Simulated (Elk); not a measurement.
**Se: what the settings do to the optical spectrum**

Aim: to see which settings the spectrum of Se depends on, and what each costs.

Calculated with Elk 11.2.3 (patched build); DFT, LDA, all-electron APW+lo, Dirac cores, scalar-relativistic bands, independent-particle optical response without local fields.

## 1. The starting structure

Symmetry: P3_121, No. 152, trigonal system. Conventional cell: a = 4.366 Å, b = 4.366 Å, c = 4.954 Å, α = 90.00°, β = 90.00°, γ = 120.00°. Se has 2 Se at 2.37 Å nearest.

## 2. Ground state

First the ground state: is it a metal or has it a gap?

This step: DFT, LDA, all-electron APW+lo, Dirac cores, scalar-relativistic bands, ground state (Elk 11.2.3 (patched build)).

elk.in

```
tasks
  0
  120

xctype
  3

nempty
  8

lorbcnd
  .true.

rgkmax
  7.0

swidth
  0.0018375

maxscl
  100

epsengy
  1e-05

sppath
  './'

avec
  8.2509222053 0.0000000000 0.0000000000
  -4.1254611027 7.1455082345 0.0000000000
  0.0000000000 0.0000000000 9.3609473309

atoms
  1
  'Se.in'
  3
  0.7746000000 0.7746000000 0.0000000000   0.000 0.000 0.000
  0.0000000000 0.2254000000 0.6666666667   0.000 0.000 0.000
  0.2254000000 0.0000000000 0.3333333333   0.000 0.000 0.000

ngridk
  5 5 4

vkloff
  0.5000 0.5000 0.5000
```

On the command line:

```sh
> OMP_NUM_THREADS=2 elk
```

Numbers of over 12 decimals in the logs are rounded to 6 here.

The program printed:

```text
┌─────────────────────────┐
│ Elk code version 11.2.3 │
└─────────────────────────┘

All units are atomic (Hartree, Bohr, etc.)

┌─────────────────────────────────────────────────┐
│ Ground-state run starting from atomic densities │
└─────────────────────────────────────────────────┘

Lattice vectors :
   8.250922205       0.000000000       0.000000000
  -4.125461103       7.145508235       0.000000000
   0.000000000       0.000000000       9.360947331

Reciprocal lattice vectors :
  0.7615130952      0.4396597905      -0.000000000
[...]
interstitial                :    6.376546542
 muffin-tins (core leakage)
  species : 1 (Se)
[...]
atom 2                    :    31.87448449     (  0.1899897054E-03)
   atom 3                    :    31.87448449     (  0.1899897054E-03)
 total in muffin-tins        :    95.62345346
 total calculated charge     :    101.9990532
 total charge                :    102.0000000
 error                       :   0.9467921801E-03

┌──────────────────────────────┐
│ Self-consistent loop stopped │
└──────────────────────────────┘

Warning : core states of species 1 leak from the muffin-tin :   0.1899897054E-03

Wrote STATE.OUT
[key lines of the parts left out:]
total energy                :     -7281.2454838656
```

It took 60 s on 2 threads of Arm Neoverse V2, shared host; peak memory 0.09 GiB.

Numbers from this step:

```
total energy           : -7281 Ha
Fermi energy           : 4.266 eV
DOS at the Fermi level : 4.31e-6 states/eV/cell
gap on the k-mesh      : 1.404 eV
direct gap on the mesh : 1.572 eV
```

There is a gap, 1.40 eV on this mesh (points off the mesh can give less), so no carriers' term is needed.

## 3. Independent particles

With the density converged, the vertical transitions are summed over the zone.

This step: DFT, LDA, all-electron APW+lo, Dirac cores, scalar-relativistic bands, independent-particle optical response without local fields (Elk 11.2.3 (patched build)).

Edit elk.in of step 2 so:

```diff
@@ -1,4 +1,7 @@
 tasks
-  0
-  120
+  121
+
+optcomp
+  1 1
+  3 3
 
@@ -17,9 +20,7 @@
 swidth
-  0.0018375
+  0.0110248
 
-maxscl
-  100
-
-epsengy
-  1e-05
+wplot
+  400 100 0
+  0.0 1.10248
```

On the command line:

```sh
> OMP_NUM_THREADS=2 elk
```

The program printed:

```text
┌─────────────────────────────────┐
│ Elk code version 11.2.3 started │
└─────────────────────────────────┘

┌────────────────────┐
│ Current task : 121 │
└────────────────────┘
Info(checkmt): changed muffin-tin radius of species 1 (Se) from   2.4000 to   2.2173

Info(findsymcrys): atomic basis shift (lattice) :
  0.2254000000      0.2254000000       0.000000000
See GEOMETRY.OUT for new atomic positions

Info(dielectric):
 dielectric tensor written to EPSILON_ij.OUT
 optical conductivity written to SIGMA_ij.OUT
 for components
  i = 1, j = 1
  i = 3, j = 3

┌──────────────────┐
│ Elk code stopped │
└──────────────────┘
```

It took 0.88 s on 2 threads; peak memory 0.03 GiB.

Read-outs, printed or worked out from the files:

| Quantity | Value |
| --- | --- |
| electronic dielectric constant ε∞, mean over x, y and z (by symmetry where fewer were run) | 12.82 |

Sum at mesh points, not converged in k; values under the direct gap are tails of Lorentzian lines. Table of Im ε by photon energy; read off at these points:

| photon energy (eV) | E ∥ x | E ∥ z |
| --- | --- | --- |
| 0.00 | 0 | 0 |
| 0.50 | 0.473 | 0.658 |
| 1.00 | 1.48 | 1.93 |
| 1.50 | 5.53 | 6.51 |
| 2.00 | 6.17 | 9.81 |
| 2.50 | 11.0 | 20.5 |
| 2.78 | 12.9 | 24.7 |
| 3.00 | 12.0 | 23.7 |
| 3.50 | 9.76 | 17.2 |
| 4.00 | 7.53 | 10.7 |
| 4.50 | 5.37 | 6.91 |
| 5.00 | 4.22 | 5.96 |
| 5.50 | 3.72 | 5.30 |
| 6.00 | 3.97 | 5.24 |
| 6.50 | 4.36 | 6.53 |
| 7.00 | 4.26 | 6.58 |
| 7.50 | 4.33 | 5.55 |
| 8.00 | 4.73 | 4.80 |
| 8.50 | 4.71 | 3.42 |
| 9.00 | 4.69 | 2.94 |
| 9.50 | 3.78 | 2.28 |
| 10.00 | 3.61 | 2.03 |
| 10.50 | 3.39 | 1.79 |
| 11.00 | 3.21 | 1.56 |
| 11.50 | 2.67 | 1.25 |
| 12.00 | 2.20 | 1.18 |
| 12.50 | 1.83 | 1.05 |
| 13.00 | 1.44 | 0.997 |
| 13.50 | 1.26 | 0.905 |
| 14.00 | 1.07 | 0.703 |
| 14.50 | 0.948 | 0.645 |
| 15.00 | 0.909 | 0.627 |
| 15.50 | 0.810 | 0.614 |
| 16.00 | 0.716 | 0.578 |
| 16.50 | 0.698 | 0.535 |
| 17.00 | 0.572 | 0.517 |
| 17.50 | 0.504 | 0.466 |
| 18.00 | 0.463 | 0.403 |
| 18.50 | 0.391 | 0.329 |
| 19.00 | 0.342 | 0.278 |
| 19.50 | 0.325 | 0.253 |
| 20.00 | 0.303 | 0.234 |

The Im ε (E ∥ x) has its highest peak at 2.77 eV. 

## 4. RPA with local fields

The induced potential is part of this response.

This step: DFT, LDA, all-electron APW+lo, Dirac cores, scalar-relativistic bands, RPA, optical limit (Elk 11.2.3 (patched build)).

Edit elk.in of step 3 so:

```diff
@@ -1,3 +1,9 @@
 tasks
-  121
+  320
+
+fxctype
+  1
+
+gmaxrf
+  1.5
```

On the command line:

```sh
> OMP_NUM_THREADS=2 elk
```

The program printed:

```text
┌─────────────────────────────────┐
│ Elk code version 11.2.3 started │
└─────────────────────────────────┘

┌────────────────────┐
│ Current task : 320 │
└────────────────────┘
Info(checkmt): changed muffin-tin radius of species 1 (Se) from   2.4000 to   2.2173

Info(findsymcrys): atomic basis shift (lattice) :
  0.2254000000      0.2254000000       0.000000000
See GEOMETRY.OUT for new atomic positions

Info(tddftlr):
 Dielectric tensor written to EPSILON_TDDFT_ij.OUT
 Inverse written to EPSINV_TDDFT_ij.OUT
 Macroscopic part written to EPSM_TDDFT_ij.OUT
 for components
  i = 1, j = 1
  i = 3, j = 3

 Faraday angle parameters Δδ and Δβ written to FARADAY.OUT
 MOKE Kerr angle written to KERR_TDDFT.OUT
 Magnetic linear dichroism (MLD) spectrum written to MLD.OUT

 Note that the q-vector is zero and therefore the head of the
 tensor is a 3 × 3 matrix and the wings are 3 × ngrf matrices

┌──────────────────┐
│ Elk code stopped │
└──────────────────┘
```

Run time: 34 s. Hardware: 2 threads; peak memory 0.06 GiB.

Read-outs, printed or worked out from the files:

```
electronic dielectric constant ε∞, mean over x, y and z (by symmetry where fewer were run) : 11.34
```

The runs together, line E ∥ x. Im ε, E ∥ x against photon energy; read off at these points:

| photon energy (eV) | base run | RPA with local fields |
| --- | --- | --- |
| 0.0 | 0 | - |
| 1.0 | 1.48 | 1.30 |
| 2.0 | 6.17 | 5.70 |
| 2.8 | 12.9 | 11.2 |
| 3.0 | 12.0 | 10.5 |
| 4.0 | 7.53 | 6.07 |
| 5.0 | 4.22 | 2.83 |
| 6.0 | 3.97 | 1.91 |
| 7.0 | 4.26 | 2.15 |
| 8.0 | 4.73 | 2.74 |
| 9.0 | 4.69 | 3.32 |
| 10.0 | 3.61 | 3.21 |
| 11.0 | 3.21 | 3.20 |
| 12.0 | 2.20 | 2.58 |
| 13.0 | 1.44 | 1.80 |
| 14.0 | 1.07 | 1.40 |
| 15.0 | 0.909 | 1.10 |
| 16.0 | 0.716 | 0.853 |
| 17.0 | 0.572 | 0.726 |
| 18.0 | 0.463 | 0.687 |
| 19.0 | 0.342 | 0.612 |
| 20.0 | 0.303 | 0.531 |

ε∞ goes from 12.8 to 11.3, at 1.5 times the base run's time with the bands' step included (this step alone took 34 s, against 0.88 s).

## 5. Scissors of 2 eV

The gap is opened by hand; the transitions move up and the static response falls.

This step: DFT, LDA, all-electron APW+lo, Dirac cores, scalar-relativistic bands, independent-particle optical response without local fields (Elk 11.2.3 (patched build)).

Edit elk.in of step 4 so:

```diff
@@ -1,9 +1,3 @@
 tasks
-  320
-
-fxctype
-  1
-
-gmaxrf
-  1.5
+  121
 
@@ -32,2 +26,5 @@
 
+scissor
+  0.073499
+
 sppath
```

On the command line:

```sh
> OMP_NUM_THREADS=2 elk
```

The program printed:

```text
┌─────────────────────────────────┐
│ Elk code version 11.2.3 started │
└─────────────────────────────────┘

┌────────────────────┐
│ Current task : 121 │
└────────────────────┘
Info(checkmt): changed muffin-tin radius of species 1 (Se) from   2.4000 to   2.2173

Info(findsymcrys): atomic basis shift (lattice) :
  0.2254000000      0.2254000000       0.000000000
See GEOMETRY.OUT for new atomic positions

Info(dielectric):
 dielectric tensor written to EPSILON_ij.OUT
 optical conductivity written to SIGMA_ij.OUT
 for components
  i = 1, j = 1
  i = 3, j = 3

┌──────────────────┐
│ Elk code stopped │
└──────────────────┘
```

Wall time 0.88 s (2 threads); peak memory 0.04 GiB.

Read-outs, printed or worked out from the files:

- electronic dielectric constant ε∞, mean over x, y and z (by symmetry where fewer were run): 8.373

The runs together, line E ∥ x. The Im ε, E ∥ x by photon energy; read off at these points:

| photon energy (eV) | base run | scissors of 2 eV |
| --- | --- | --- |
| 0.00 | 0 | 0 |
| 0.50 | 0.473 | 0.0689 |
| 1.00 | 1.48 | 0.149 |
| 1.50 | 5.53 | 0.255 |
| 2.00 | 6.17 | 0.424 |
| 2.50 | 11.0 | 0.753 |
| 2.78 | 12.9 | 1.13 |
| 3.00 | 12.0 | 1.67 |
| 3.50 | 9.76 | 5.66 |
| 4.00 | 7.53 | 6.28 |
| 4.50 | 5.37 | 11.1 |
| 4.80 | 4.59 | 13.0 |
| 5.00 | 4.22 | 12.1 |
| 5.50 | 3.72 | 9.82 |
| 6.00 | 3.97 | 7.58 |
| 6.50 | 4.36 | 5.41 |
| 7.00 | 4.26 | 4.26 |
| 7.50 | 4.33 | 3.75 |
| 8.00 | 4.73 | 4.00 |
| 8.50 | 4.71 | 4.38 |
| 9.00 | 4.69 | 4.28 |
| 9.50 | 3.78 | 4.35 |
| 10.00 | 3.61 | 4.75 |
| 10.50 | 3.39 | 4.73 |
| 11.00 | 3.21 | 4.70 |
| 11.50 | 2.67 | 3.79 |
| 12.00 | 2.20 | 3.62 |
| 12.50 | 1.83 | 3.40 |
| 13.00 | 1.44 | 3.22 |
| 13.50 | 1.26 | 2.67 |
| 14.00 | 1.07 | 2.21 |
| 14.50 | 0.948 | 1.83 |
| 15.00 | 0.909 | 1.45 |
| 15.50 | 0.810 | 1.26 |
| 16.00 | 0.716 | 1.08 |
| 16.50 | 0.698 | 0.953 |
| 17.00 | 0.572 | 0.914 |
| 17.50 | 0.504 | 0.814 |
| 18.00 | 0.463 | 0.720 |
| 18.50 | 0.391 | 0.701 |
| 19.00 | 0.342 | 0.575 |
| 19.50 | 0.325 | 0.507 |
| 20.00 | 0.303 | 0.466 |

ε∞ goes from 12.8 to 8.37, at about the same cost with the bands' step included (this step alone took 0.88 s, against 0.88 s).

## 6. RPA-bootstrap kernel with scissors of 1.5 eV

The RPA-bootstrap kernel takes its long-range strength once from the RPA dielectric constant, with no iteration.

This step: DFT, LDA, all-electron APW+lo, Dirac cores, scalar-relativistic bands, linear-response TDDFT with the rbo kernel, optical limit (Elk 11.2.3 (patched build)).

Edit elk.in of step 5 so:

```diff
@@ -1,3 +1,9 @@
 tasks
-  121
+  320
+
+fxctype
+  212
+
+gmaxrf
+  1.5
 
@@ -27,3 +33,3 @@
 scissor
-  0.073499
+  0.055124
```

On the command line:

```sh
> OMP_NUM_THREADS=2 elk
```

The program printed:

```text
┌─────────────────────────────────┐
│ Elk code version 11.2.3 started │
└─────────────────────────────────┘

┌────────────────────┐
│ Current task : 320 │
└────────────────────┘
Info(checkmt): changed muffin-tin radius of species 1 (Se) from   2.4000 to   2.2173

Info(findsymcrys): atomic basis shift (lattice) :
  0.2254000000      0.2254000000       0.000000000
See GEOMETRY.OUT for new atomic positions

Error(genvfxc): fxctype not defined : 212 0 0
```

The job ended after 34 s (2 threads; peak memory 0.06 GiB).

The run ended with an error.

The program's message: “Error(genvfxc): fxctype not defined : 212 0 0”

## 7. One more variant

In this try the input is made faulty on purpose, to show what that does.

This step: DFT, LDA, all-electron APW+lo, Dirac cores, scalar-relativistic bands, independent-particle optical response without local fields (Elk 11.2.3 (patched build)).

Edit elk.in of step 6 so:

```diff
@@ -1,9 +1,3 @@
 tasks
-  320
-
-fxctype
-  212
-
-gmaxrf
-  1.5
+  121
 
@@ -26,3 +20,3 @@
 swidth
-  0.0110248
+  0.0003675
 
@@ -31,5 +25,2 @@
   0.0 1.10248
-
-scissor
-  0.055124
```

On the command line:

```sh
> OMP_NUM_THREADS=2 elk
```

The program printed:

```text
┌─────────────────────────────────┐
│ Elk code version 11.2.3 started │
└─────────────────────────────────┘

┌────────────────────┐
│ Current task : 121 │
└────────────────────┘
Info(checkmt): changed muffin-tin radius of species 1 (Se) from   2.4000 to   2.2173

Info(findsymcrys): atomic basis shift (lattice) :
  0.2254000000      0.2254000000       0.000000000
See GEOMETRY.OUT for new atomic positions

Info(dielectric):
 dielectric tensor written to EPSILON_ij.OUT
 optical conductivity written to SIGMA_ij.OUT
 for components
  i = 1, j = 1
  i = 3, j = 3

┌──────────────────┐
│ Elk code stopped │
└──────────────────┘
```

The job ended after 0.88 s (2 threads; peak memory 0.04 GiB; 1.7 s of CPU time).

The run finished. A setting was moved off its sound value on purpose, so it serves as a test and not as the result.

The fault put into the input: a broadening far under the mesh's level spacing.

The base run's input doesn't have this fault.

ε∞ goes from 12.8 to 13.0, at about the same cost with the bands' step included (this step alone took 0.88 s, against 0.88 s). The lines are 0.01 eV wide here and 0.3 eV there, which moves peaks by itself.

The Im ε, E ∥ x has structure finer than the step of the table below, so its rows give means over 1 eV, whole bins alone (the curve runs from 0 to 20.5 eV). Peaks (eV: height): sound run 2.8: 12.9; this run 1.6: 81.3, 2.9: 24.5, 3.5: 18.3.

The runs together, line E ∥ x. The Im ε, E ∥ x by photon energy; means over each step:

| photon energy (eV) | sound run | this run |
| --- | --- | --- |
| 1 | 1.99 | 0.178 |
| 2 | 7.21 | 11.0 |
| 3 | 11.5 | 14.0 |
| 4 | 7.54 | 7.55 |
| 5 | 4.35 | 4.33 |
| 6 | 4.02 | 3.51 |
| 7 | 4.29 | 4.64 |
| 8 | 4.64 | 5.24 |
| 9 | 4.45 | 5.01 |
| 10 | 3.58 | 3.53 |
| 11 | 3.14 | 3.11 |
| 12 | 2.24 | 2.41 |
| 13 | 1.48 | 1.47 |
| 14 | 1.08 | 0.986 |
| 15 | 0.900 | 0.952 |
| 16 | 0.730 | 0.670 |
| 17 | 0.584 | 0.578 |
| 18 | 0.456 | 0.441 |
| 19 | 0.347 | 0.332 |

## 8. Runs side by side

Missteps, static runs and runs along another axis are left out of this table.

Times include the step that made the bands; memory is that of the last step alone.

Times are for 2 threads of Arm Neoverse V2, shared host. Results by setting:

| no. | run | electronic dielectric constant ε∞, mean over x, y and z (by symmetry where fewer were run) | time | memory (GiB) |
| --- | --- | --- | --- | --- |
| 1 | independent particles | 12.82 | 61 s | 0.03 |
| 2 | RPA with local fields | 11.34 | 94 s | 0.06 |
| 3 | scissors of 2 eV | 8.373 | 61 s | 0.04 |

## 9. What came out

- electronic dielectric constant ε∞, mean over x, y and z (by symmetry where fewer were run) (independent particles): 12.8

What this shows: ε∞, missteps apart, moves most in “scissors of 2 eV” (-35 %) and “RPA with local fields” (-12 %). On the mesh the gap is 1.40 eV and the least direct gap 1.57 eV, so on this mesh the band edges lie at different points. Across the runs of step 8 the electronic dielectric constant ε∞, mean over x, y and z (by symmetry where fewer were run) runs from 8.37 (scissors of 2 eV) to 12.8 (independent particles), while the wall time spans a factor of 1.5. In the base spectrum excitons and phonon-assisted transitions are missing, and so are local fields; LDA gaps are as a rule too small, which pulls the onset down and ε∞ up. The curves end at 20 eV, about where the summed bands run out. The mesh misses the corner K of the hexagonal zone, so gaps read from it can be too wide where band edges lie there. In the base run the sum runs over mesh points 0.33 Å⁻¹ apart with no interpolation, so peaks are partly noise of the mesh, and static values can be far off. The mesh is shifted off Γ, so gaps read from it can miss the band edges. Besides steps told in other documents, this task had 1 step that the program refused or didn't finish; those not told in a step above aren't shown.

[Machine, clock and banner lines and Python warnings are left out of the logs.]

[Logs are printed without paths, hosts, clocks, repeated set-up lines and the standing remarks that a program may print on its own settings, such as how far it seeks lower states.]

[Hosts, paths, dates, database ids (printed as entryN), source tags and the programs' standing remarks are cut or masked in the printed files.]
